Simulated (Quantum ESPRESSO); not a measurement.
**Tuning a hybrid functional on GaN**

Aim: the gap of GaN for a series of mixing parameters, and the slope.

Calculated with Quantum ESPRESSO 7.5; DFT PBE, scalar-relativistic, plane waves, PseudoDojo norm-conserving pseudopotentials, table sr-pbe-0.4.1-standard, in the first sound run; inputs show where later runs differ.

Most raw output is cut from this account.

The database entry behind the starting cell differs from later determinations by our own check (about 0.3 % short, ideal inner coordinate), so it need not match the best structure at ambient conditions.

**1. The structure**

It takes space group P6_3mc (No. 186, hexagonal). The conventional cell has a = 3.180 Å, b = 3.180 Å, c = 5.166 Å, α = 90.00°, β = 90.00°, γ = 120.00°. Ga has 4 N at 1.94 to 1.95 Å nearest. Nearest to N lie 4 Ga at 1.94 to 1.95 Å. Farther neighbours and most contacts between anions are not listed.

**2. Ground state**

The semilocal ground state, on a finer mesh, as the point of departure.

scf.in reads:

```
 &control
    calculation='scf',
    prefix='x',
    outdir='./tmp',
    pseudo_dir='./pseudo',
    tprnfor=.true.,
    tstress=.true.,
 /
 &system
    ibrav=0,
    nat=4,
    ntyp=2,
    ecutwfc=84.0,
    occupations='fixed',
    nbnd=20,
 /
 &electrons
    conv_thr=1.0d-12,
    mixing_beta=0.7,
    electron_maxstep=100,
 /
ATOMIC_SPECIES
 Ga     69.7230  Ga.upf
 N      14.0070  N.upf
CELL_PARAMETERS angstrom
     3.180000000    0.000000000    0.000000000
    -1.590000000    2.753961000    0.000000000
     0.000000000    0.000000000    5.166000000
ATOMIC_POSITIONS crystal
 Ga     0.333333000   0.666667000   0.000000000
 Ga     0.666667000   0.333333000   0.500000000
 N      0.333333000   0.666667000   0.375000000
 N      0.666667000   0.333333000   0.875000000
K_POINTS automatic
 12 12 6 0 0 0
```

Run with:

```bash
$ OMP_NUM_THREADS=1 mpirun -n 4 pw.x -nk 4 -in scf.in > scf.out
```

Run time: 21 s. Hardware: 4 MPI ranks of Intel Xeon 6975P-C (Granite Rapids), shared host; peak memory 0.09 GiB; 81 s of CPU time.

Numbers from this step:

```
free energy                  : -4728.2449 eV
energy per atom              : -1182.0612 eV
volume per atom              : 11.31 Å³
pressure                     : 7.469 GPa
gap on the ground-state mesh : 2.007 eV
```

Force by atom:

| atom | x (eV/Å) | y (eV/Å) | z (eV/Å) | size |
| --- | --- | --- | --- | --- |
| Ga1 | 0.000 | 0.000 | -0.137 | 0.137 |
| Ga2 | 0.000 | 0.000 | -0.137 | 0.137 |
| N3 | 0.000 | 0.000 | 0.137 | 0.137 |
| N4 | 0.000 | 0.000 | 0.137 | 0.137 |

At this level the gap is 2.01 eV on the k-mesh of the self-consistent run, which can miss the band edges.

**3. Hybrid run, α = 0.01**

A share α of the semilocal exchange (in the screened form, of its short-range part) is replaced by exact exchange; cell, mesh and files are the same in all hybrid runs, which are listed by α.

This step: DFT HSE-type hybrid, scalar-relativistic, plane waves, PseudoDojo norm-conserving pseudopotentials, table sr-pbe-0.4.1-standard (Quantum ESPRESSO 7.5).

scf.in: that of step 2 with these lines changed.

```diff
@@ -5,4 +5,4 @@
     pseudo_dir='./pseudo',
-    tprnfor=.true.,
-    tstress=.true.,
+    tprnfor=.false.,
+    tstress=.false.,
  /
@@ -13,7 +13,13 @@
     ecutwfc=84.0,
+    input_dft='hse',
     occupations='fixed',
     nbnd=20,
+    nqx1=3,
+    nqx2=3,
+    nqx3=2,
+    ecutfock=126,
+    exx_fraction=0.01,
  /
  &electrons
-    conv_thr=1.0d-12,
+    conv_thr=1.0d-08,
     mixing_beta=0.7,
@@ -34,2 +40,2 @@
 K_POINTS automatic
- 12 12 6 0 0 0
+ 6 6 4 0 0 0
```

The job ended after 44 s (4 MPI ranks; peak memory 0.99 GiB).

This step gave:

- free energy: -4721.1517 eV
- energy per atom: -1180.2879 eV
- gap on the mesh of this run: 2.048 eV

At α = 0.01 the gap is 2.048 eV.

**4. Hybrid run, α = 0.05**

The geometry of step 3 again, with the exact exchange changed.

scf.in: that of step 3 with these lines changed.

```diff
@@ -20,3 +20,3 @@
     ecutfock=126,
-    exx_fraction=0.01,
+    exx_fraction=0.05,
  /
```

Run time: 60 s. Hardware: 4 MPI ranks; peak memory 0.98 GiB.

At α = 0.05 the gap is 2.218 eV, +170 meV from α = 0.01.

**5. Hybrid run, α = 0.1**

The geometry of step 4 again, with the exact exchange changed.

scf.in: that of step 4 with these lines changed.

```diff
@@ -20,3 +20,3 @@
     ecutfock=126,
-    exx_fraction=0.05,
+    exx_fraction=0.1,
  /
```

It took 60 s on 4 MPI ranks; peak memory 0.98 GiB.

At α = 0.1 the gap is 2.434 eV, +216 meV from α = 0.05.

**6. Hybrid run, α = 0.15**

Against step 5, at the same geometry, the exact exchange changes.

scf.in: that of step 5 with these lines changed.

```diff
@@ -20,3 +20,3 @@
     ecutfock=126,
-    exx_fraction=0.1,
+    exx_fraction=0.15,
  /
```

It took 74 s on 4 MPI ranks; peak memory 0.99 GiB.

At α = 0.15 the gap is 2.652 eV, +219 meV from α = 0.1.

**7. Hybrid run, α = 0.2**

Against step 6, at the same geometry, the exact exchange changes.

scf.in: that of step 6 with these lines changed.

```diff
@@ -20,3 +20,3 @@
     ecutfock=126,
-    exx_fraction=0.15,
+    exx_fraction=0.2,
  /
```

Run time: 74 s. Hardware: 4 MPI ranks; peak memory 0.99 GiB; 4.9 min of CPU time.

At α = 0.2 the gap is 2.875 eV, +222 meV from α = 0.15.

**8. Hybrid run, α = 0.25**

The geometry of step 7 again, with the exact exchange changed.

scf.in: that of step 7 with these lines changed.

```diff
@@ -20,3 +20,3 @@
     ecutfock=126,
-    exx_fraction=0.2,
+    exx_fraction=0.25,
  /
```

Wall time 88 s (4 MPI ranks); peak memory 0.99 GiB; 5.8 min of CPU time.

At α = 0.25 the gap is 3.100 eV, +226 meV from α = 0.2.

**9. Hybrid run, α = 0.3**

The geometry of step 8 again, with the exact exchange changed.

scf.in: that of step 8 with these lines changed.

```diff
@@ -20,3 +20,3 @@
     ecutfock=126,
-    exx_fraction=0.25,
+    exx_fraction=0.3,
  /
```

It took 87 s on 4 MPI ranks; peak memory 0.99 GiB.

At α = 0.3 the gap is 3.329 eV, +228 meV from α = 0.25.

**10. Hybrid run, α = 0.35**

The geometry of step 9 again, with the exact exchange changed.

scf.in: that of step 9 with these lines changed.

```diff
@@ -20,3 +20,3 @@
     ecutfock=126,
-    exx_fraction=0.3,
+    exx_fraction=0.35,
  /
```

Elapsed: 1.7 min, on 4 MPI ranks; peak memory 0.98 GiB; 6.9 min of CPU time.

At α = 0.35 the gap is 3.560 eV, +231 meV from α = 0.3.

**11. Hybrid run, α = 0.4**

Against step 10, at the same geometry, the exact exchange changes.

scf.in: that of step 10 with these lines changed.

```diff
@@ -20,3 +20,3 @@
     ecutfock=126,
-    exx_fraction=0.35,
+    exx_fraction=0.4,
  /
```

Run time: 99 s. Hardware: 4 MPI ranks; peak memory 0.99 GiB.

At α = 0.4 the gap is 3.794 eV, +234 meV from α = 0.35.

**12. Hybrid run, α = 0.45**

Against step 11, at the same geometry, the exact exchange changes.

scf.in: that of step 11 with these lines changed.

```diff
@@ -20,3 +20,3 @@
     ecutfock=126,
-    exx_fraction=0.4,
+    exx_fraction=0.45,
  /
```

The job ended after 1.9 min (4 MPI ranks; peak memory 0.98 GiB; 7.6 min of CPU time).

At α = 0.45 the gap is 4.030 eV, +236 meV from α = 0.4.

**13. Outcome**

```yaml
alpha_0p01: gap 2.048 eV
alpha_0p05: gap 2.218 eV
alpha_0p1: gap 2.434 eV
alpha_0p15: gap 2.652 eV
alpha_0p2: gap 2.875 eV
alpha_0p25: gap 3.100 eV
alpha_0p3: gap 3.329 eV
alpha_0p35: gap 3.560 eV
alpha_0p4: gap 3.794 eV
alpha_0p45: gap 4.030 eV
```

**Reading.** The gap grows almost linearly with the share α of exact exchange: E_g = 1.99 eV + 4.51 eV · α, with a largest miss of 17 meV. The exchange is screened beyond 1/ω with ω = 0.106 per bohr, so only its short-range part is mixed in. The gap is read on the 6×6×4 mesh, with exchange summed on 3×3×2 points; an extremum off the mesh would lower it, and a coarse exchange sum shifts gap and slope. Total energies of these runs are not comparable with the semilocal one. The pseudopotentials and their core corrections were made with PBE. Spin–orbit coupling is left out.

[Launcher and loader lines and one remark on files are left out of these logs.]

[Logs are printed without paths, hosts, clocks, repeated set-up lines and the standing remarks that a program may print on its own settings, such as how far it seeks lower states.]

[Hosts, paths, dates, database ids (printed as entryN), source tags and the programs' standing remarks are cut or masked in the printed files.]
